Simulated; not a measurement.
## Collinear magnetic orders of GdAg2

A self-consistent run ends on one state, which hangs on the start. Several orders of GdAg2 are therefore started and their energies compared.

Program: an electronic-structure code. Level of theory: PBEsol with U = 6 eV on Gd f; plane-wave spin-polarised DFT, collinear, default PAW files, self-consistent single point. Results are calculated unless marked as measured.

Report form: the programs' logs are mostly left out.

In doubt: couplings from runs with rigid moments are approximate, which bears on exchange couplings and what follows from them.

**1. The starting structure**

The structure is tetragonal, space group I4/mmm (No. 139). Conventional cell: a = 3.743 Å, b = 3.743 Å, c = 9.352 Å, α = 90.00°, β = 90.00°, γ = 90.00°. Gd has 10 Ag at 3.06 to 3.10 Å nearest. Nearest to Ag lie 5 Ag at 3.01 to 3.24 Å and 5 Gd at 3.06 to 3.10 Å. Farther neighbours are not listed.

**2. Start 1: ferro +**

The first start has every moment pointing the same way.

The input, input.yaml:

```yaml
crystal:
  lattice:
    - [-1.8715, 1.8715, 4.676]
    - [1.8715, -1.8715, 4.676]
    - [1.8715, 1.8715, -4.676]
  atoms:
    - { symbol: Gd, position: [0.0, 0.0, 0.0], spin: 7.0 }
    - { symbol: Ag, position: [0.327, 0.327, 0.0] }
    - { symbol: Ag, position: [0.673, 0.673, 0.0] }
magnetization:
  spin_polarized: true
kpoints:
  mp_grid: { grid: [14, 14, 14] }
hamiltonian:
  xc: pbesol
  hubbard:
    sites: [{ species: Gd, l: f, u_eff: 6.0 }]
    projectors: ortho-atomic
scf:
  occupations: { method: fermi_dirac, width: 0.1 }
  lower_state_search: "off"
checkpoint:
  write: ground.run
  compress: false
  write_wavefunctions: false
  write_every: 100000
output:
  write_density: true
  write_potential: true
  elf: true
  volumetric_format: npy
```

Launch:

```console
> dft run input.yaml --threads 4 --pin off --max-ram 8192MiB --backend cpu --events-out ev --progress --plain --runs-dir out
```

The job ended after 29 s (4 threads of Arm Neoverse V2, shared host; peak memory 1.2 GiB; 1.7 min of CPU time).

Site moment by atom:

```
atom  site moment (μB)
 Gd1              7.11
 Ag2              0.00
 Ag3              0.00
```

The run ends ferromagnetic, with moments up to 7.11 μB.

Spin density in the ac plane of the conventional cell at fractional y = 0.000, with atoms of Gd and Ag within 0.2 Å of it.

Ten even steps from '0' (0 e/Å³) to '9' (13 e/Å³), each cell a mean:
```
74100000000025
10000000000001
00000000000000
00000000000000
00000000000000
00000000000000
00000000000000
00000000000000
00000000000000
00000000000000
00000000000000
00000000000000
00000000000000
00000000000000
00000000000000
00000000000000
00000000000000
00000000000000
00000000000000
00000000000000
00000000000000
00000000000000
32000000000012
96100000000038
```
Columns run along a (3.7 Å), rows up along c (9.4 Å), edges of the conventional cell, whose origin can differ from the input's. Atoms in or near the plane, at fractional coordinates: Gd at (0.00, 0.00), Ag at (0.00, 0.33), Ag at (0.00, 0.67).

Valence density in the ac plane of the conventional cell at fractional y = 0.000, with atoms of Gd and Ag within 0.2 Å of it. It is the smooth field of the valence electrons, not physical close to the nuclei.

Values in e/Å³, 24 rows by 14 columns, each cell a mean:
```
11  8  4  1  0  0  0  0  0  0  1  2  6  9
 4  3  1  1  0  0  0  0  0  0  0  1  2  3
 1  1  0  0  0  0  0  0  0  0  0  0  0  1
 0  0  0  0  0  0  0  0  0  0  0  0  0  0
 0  0  0  0  0  0  0  0  0  0  0  0  0  0
 2  1  1  0  0  0  0  0  0  0  0  0  1  2
10  7  3  1  0  0  0  0  0  0  0  2  5  9
19 13  6  1  0  0  0  0  0  0  1  3  9 16
14 10  4  1  0  0  0  0  0  0  1  2  6 12
 3  2  1  0  0  0  0  0  0  0  0  1  1  3
 0  0  0  0  0  0  0  0  0  0  0  0  0  0
 0  0  0  0  0  0  0  0  0  0  0  0  0  0
 0  0  0  0  0  0  0  0  0  0  0  0  0  0
 1  1  0  0  0  0  0  0  0  0  0  0  1  1
 7  5  2  1  0  0  0  0  0  0  0  1  3  6
18 12  6  1  0  0  0  0  0  0  1  3  8 15
17 12  5  1  0  0  0  0  0  0  1  2  8 14
 6  4  2  1  0  0  0  0  0  0  0  1  3  5
 1  1  0  0  0  0  0  0  0  0  0  0  0  1
 0  0  0  0  0  0  0  0  0  0  0  0  0  0
 0  0  0  0  0  0  0  0  0  0  0  0  0  0
 2  1  1  0  0  0  0  0  0  0  0  0  1  1
 7  5  2  1  0  0  0  0  0  0  0  1  3  6
12 10  5  1  0  0  0  0  0  0  1  3  7 11
```
Columns run along a (3.7 Å), rows up along c (9.4 Å), edges of the conventional cell, whose origin can differ from the input's. Atoms in or near the plane, at fractional coordinates: Gd at (0.00, 0.00), Ag at (0.00, 0.33), Ag at (0.00, 0.67).

ELF in the ac plane of the conventional cell at fractional y = 0.000, with atoms of Gd and Ag within 0.2 Å of it. It is the smooth field of the valence electrons, not physical close to the nuclei.

Values, 24 rows by 14 columns, each cell a mean:
```
0.57 0.74 0.80 0.61 0.24 0.08 0.10 0.12 0.09 0.11 0.39 0.73 0.81 0.68
0.77 0.74 0.62 0.36 0.13 0.10 0.16 0.18 0.13 0.09 0.20 0.48 0.69 0.77
0.42 0.36 0.25 0.14 0.11 0.16 0.22 0.23 0.20 0.14 0.11 0.17 0.29 0.39
0.15 0.15 0.15 0.16 0.19 0.22 0.23 0.23 0.23 0.21 0.18 0.15 0.15 0.15
0.26 0.24 0.22 0.21 0.22 0.23 0.22 0.22 0.22 0.22 0.22 0.21 0.23 0.25
0.41 0.36 0.28 0.20 0.19 0.20 0.21 0.21 0.21 0.20 0.19 0.24 0.32 0.39
0.65 0.58 0.45 0.28 0.19 0.19 0.20 0.21 0.20 0.18 0.21 0.36 0.51 0.62
0.81 0.70 0.54 0.36 0.22 0.20 0.22 0.22 0.21 0.20 0.26 0.44 0.61 0.76
0.72 0.62 0.49 0.34 0.25 0.25 0.24 0.24 0.25 0.25 0.27 0.40 0.54 0.67
0.44 0.40 0.33 0.28 0.29 0.28 0.24 0.23 0.26 0.29 0.28 0.29 0.35 0.42
0.22 0.23 0.25 0.30 0.32 0.27 0.19 0.17 0.22 0.29 0.32 0.28 0.24 0.23
0.26 0.28 0.32 0.35 0.32 0.23 0.14 0.12 0.17 0.27 0.35 0.34 0.30 0.26
0.23 0.25 0.29 0.33 0.32 0.24 0.16 0.14 0.19 0.28 0.34 0.32 0.27 0.24
0.29 0.27 0.26 0.28 0.31 0.28 0.22 0.20 0.24 0.30 0.30 0.27 0.27 0.29
0.56 0.50 0.40 0.29 0.27 0.27 0.25 0.24 0.26 0.28 0.27 0.34 0.44 0.53
0.79 0.68 0.53 0.36 0.24 0.23 0.23 0.23 0.23 0.23 0.28 0.44 0.59 0.74
0.76 0.67 0.52 0.34 0.21 0.19 0.21 0.22 0.20 0.19 0.24 0.42 0.58 0.71
0.55 0.49 0.38 0.24 0.18 0.19 0.21 0.21 0.20 0.18 0.19 0.29 0.43 0.52
0.33 0.30 0.25 0.21 0.20 0.21 0.22 0.22 0.22 0.21 0.20 0.22 0.26 0.31
0.21 0.20 0.20 0.20 0.22 0.23 0.23 0.22 0.23 0.23 0.21 0.19 0.20 0.20
0.19 0.17 0.13 0.12 0.16 0.20 0.23 0.24 0.22 0.18 0.14 0.13 0.15 0.18
0.62 0.55 0.40 0.19 0.10 0.13 0.20 0.22 0.17 0.11 0.13 0.29 0.48 0.59
0.77 0.80 0.74 0.49 0.17 0.09 0.13 0.16 0.11 0.10 0.29 0.61 0.77 0.78
0.34 0.68 0.82 0.66 0.27 0.08 0.09 0.11 0.08 0.12 0.44 0.76 0.79 0.52
```
Columns run along a (3.7 Å), rows up along c (9.4 Å), edges of the conventional cell, whose origin can differ from the input's. Atoms in or near the plane, at fractional coordinates: Gd at (0.00, 0.00), Ag at (0.00, 0.33), Ag at (0.00, 0.67).

**3. Run 2 (antiferro q=(0,0,1/2) +−)**

Wavevectors q are in fractions of the reciprocal vectors of the first cell as typed.

Now an order with opposed moments, at the same cutoff and smearing.

The cell is doubled to 6 atoms to hold this order.

input.yaml, the sections that differ from step 2:

```yaml
crystal:
  lattice:
    - [-1.8715, 1.8715, 4.676]
    - [1.8715, -1.8715, 4.676]
    - [3.743, 3.743, -9.352]
  atoms:
    - { symbol: Gd, position: [0.0, 0.0, 0.0], spin: 7.0 }
    - { symbol: Gd, position: [0.0, 0.0, 0.5], spin: -7.0 }
    - { symbol: Ag, position: [0.327, 0.327, 0.0] }
    - { symbol: Ag, position: [0.327, 0.327, 0.5] }
    - { symbol: Ag, position: [0.673, 0.673, 0.0] }
    - { symbol: Ag, position: [0.673, 0.673, 0.5] }
kpoints:
  mp_grid: { grid: [14, 14, 7] }
# magnetization, hamiltonian, scf, checkpoint: as in step 2
# output: removed
```

The job ended after 48 s (4 threads; peak memory 3.1 GiB).

Site moment by atom:

```
atom  site moment (μB)
 Gd1              7.12
 Gd2             -7.12
 Ag3              0.00
 Ag4              0.00
 Ag5              0.00
 Ag6              0.00
```

The run ends antiferromagnetic, with moments up to 7.12 μB, 1.64 meV an atom below the first run in free energy.

**4. Start 3: antiferro q=(1/2,1/2,1/2) +−**

A self-consistent run from these starting moments shows which magnetic state they lead to.

The cell is doubled to 6 atoms to hold this order.

This run holds the same structure in another cell (a 5.373 → 10.746 Å, b 5.373 → 9.352 Å, c 10.746 → 3.743 Å, α 139.2 → 90.0°, β 139.2 → 69.6°, γ 59.0 → 29.5°).

input.yaml, the sections that differ from step 3:

```yaml
crystal:
  lattice:
    - [-3.743, 3.743, 9.352]
    - [0.0, 0.0, 9.352]
    - [0.0, 3.743, 0.0]
  atoms:
    - { symbol: Gd, position: [0.0, 0.0, 0.0], spin: 7.0 }
    - { symbol: Gd, position: [0.5, 0.0, 0.0], spin: -7.0 }
    - { symbol: Ag, position: [0.0, 0.327, 0.0] }
    - { symbol: Ag, position: [0.5, 0.327, 0.0] }
    - { symbol: Ag, position: [0.0, 0.673, 0.0] }
    - { symbol: Ag, position: [0.5, 0.673, 0.0] }
kpoints:
  mp_grid: { grid: [7, 14, 14] }
# magnetization, hamiltonian, scf, checkpoint: as in step 3
```

The job ended after 31 s (4 threads; peak memory 2.2 GiB).

Site moment by atom:

```
atom  site moment (μB)
 Gd1              7.11
 Gd2             -7.11
 Ag3              0.00
 Ag4              0.00
 Ag5              0.00
 Ag6              0.00
```

The run ends antiferromagnetic, with moments up to 7.11 μB, 0.167 meV an atom below the first run in free energy.

**5. Run 4 (antiferro q=(0,1/2,0) +−)**

The density is converged from the given moments; the state reached depends on that start.

This order needs a doubled cell of 6 atoms.

This run holds the same structure in another cell (a 10.746 → 5.373 Å, b 9.352 → 10.746 Å, c 3.743 → 5.373 Å, α 90.0 → 139.2°, β 69.6 → 139.2°, γ 29.5 → 59.0°).

input.yaml, the sections that differ from step 4:

```yaml
crystal:
  lattice:
    - [-1.8715, 1.8715, 4.676]
    - [3.743, -3.743, 9.352]
    - [1.8715, 1.8715, -4.676]
  atoms:
    - { symbol: Gd, position: [0.0, 0.0, 0.0], spin: 7.0 }
    - { symbol: Gd, position: [0.0, 0.5, 0.0], spin: -7.0 }
    - { symbol: Ag, position: [0.327, 0.1635, 0.0] }
    - { symbol: Ag, position: [0.327, 0.6635, 0.0] }
    - { symbol: Ag, position: [0.673, 0.3365, 0.0] }
    - { symbol: Ag, position: [0.673, 0.8365, 0.0] }
kpoints:
  mp_grid: { grid: [14, 7, 14] }
# magnetization, hamiltonian, scf, checkpoint: as in step 4
```

Wall time 81 s (4 threads); peak memory 4.7 GiB.

The run ends antiferromagnetic, with moments up to 7.12 μB, 1.53 meV an atom below the first run in free energy.

**6. Ranking**

Lowest of the starts tried; no proof of the ground state. Ranking, by row:

```
                 typed order        final state  order kept  energy over the lowest (meV an atom)  energy (meV a magnetic atom)  largest moment (μB)  net moment (μB a cell)  atoms
    antiferro q=(0,0,1/2) +-  antiferromagnetic         yes                                     0                             0                7.123                       0      6
    antiferro q=(0,1/2,0) +-  antiferromagnetic         yes                                 0.109                         0.328                7.122                       0      6
antiferro q=(1/2,1/2,1/2) +-  antiferromagnetic         yes                                 1.477                          4.43                7.109                       0      6
                     ferro +      ferromagnetic         yes                                 1.643                          4.93                7.106                    7.28      3
```

**7. Check by the couplings**

Couplings from a run on the lowest state (rigid moments), the nearest shells, then any above a tenth of the largest J:

```
 pair  distance (Å)  mean J (meV)  range within the shell (meV)
Gd–Gd          3.74        -0.621                             0
Gd–Gd          5.29        -0.330                         0.048
Gd–Gd          5.37        -0.259                         0.013
Gd–Gd          7.49         0.107                             0
Gd–Gd          7.54       -0.0220                             0
Gd–Gd          8.37       -0.0172                             0
Gd–Gd          9.21         0.158                         0.011
Gd–Gd          9.35         0.183                             0
```

With E = −Σ J e·e over ordered pairs, summed pair by pair out to 11.87 Å, the orders cost (meV a magnetic atom):

```
                 typed order  self-consistent  from the couplings
    antiferro q=(0,0,1/2) +-              0.0                 0.0
    antiferro q=(0,1/2,0) +-              0.3                 1.3
antiferro q=(1/2,1/2,1/2) +-              4.4                 5.2
                     ferro +              4.9                 6.6
```

**8. Summary of results**

* lowest state found: antiferromagnetic (typed antiferro q=(0,0,1/2) +−)
* largest site moment in that state: 7.12 μB
* net moment a cell in that state: 0 μB
* next state: antiferromagnetic, 0.328 meV a magnetic atom higher

**Reading.** Of the runs that finished, the antiferromagnetic state from the start «antiferro q=(0,0,1/2) +−» lies lowest, with moments up to 7.12 μB, 0.33 meV a magnetic atom below the next, another antiferromagnetic state. The two lowest states lie so close that the mesh, the functional or spin–orbit coupling could swap them. The moments on Gd change by no more than 1 % between the orders, so they keep their size. The couplings rank the orders as the self-consistent runs do; the largest miss is 1.71 meV, on an order at 4.93 meV. These are free energies at a smearing of 0.1 eV; extrapolated to zero width the step to the next state is 1.85 meV a magnetic atom.

What this leaves open: Only free energies at a smearing of 0.1 eV are compared; with states at the Fermi level the differences shift at zero width. Only 4 distinct collinear end states were compared; further patterns, canted and longer-period orders are not in the ranking. The cell is a database entry; whether it is the phase that this substance takes at low temperature was not checked, so the results belong to this structure alone. The program's own search for lower states was off in the run that this rests on. The 4f shell is half filled, so it carries no orbital moment to first order.

[Logs and program files are shortened in this print: banners, set-up blocks, solver, clock and traceback lines can be left out without a mark of their own.]

[Logs are printed without paths, hosts, clocks, repeated set-up lines and the standing remarks that a program may print on its own settings, such as how far it seeks lower states.]

[Hosts, paths, dates, database ids (printed as entryN), source tags and the programs' standing remarks are cut or masked in the printed files.]

[Where a cell is said to come from a database of computed structures, the database is the Materials Project.]
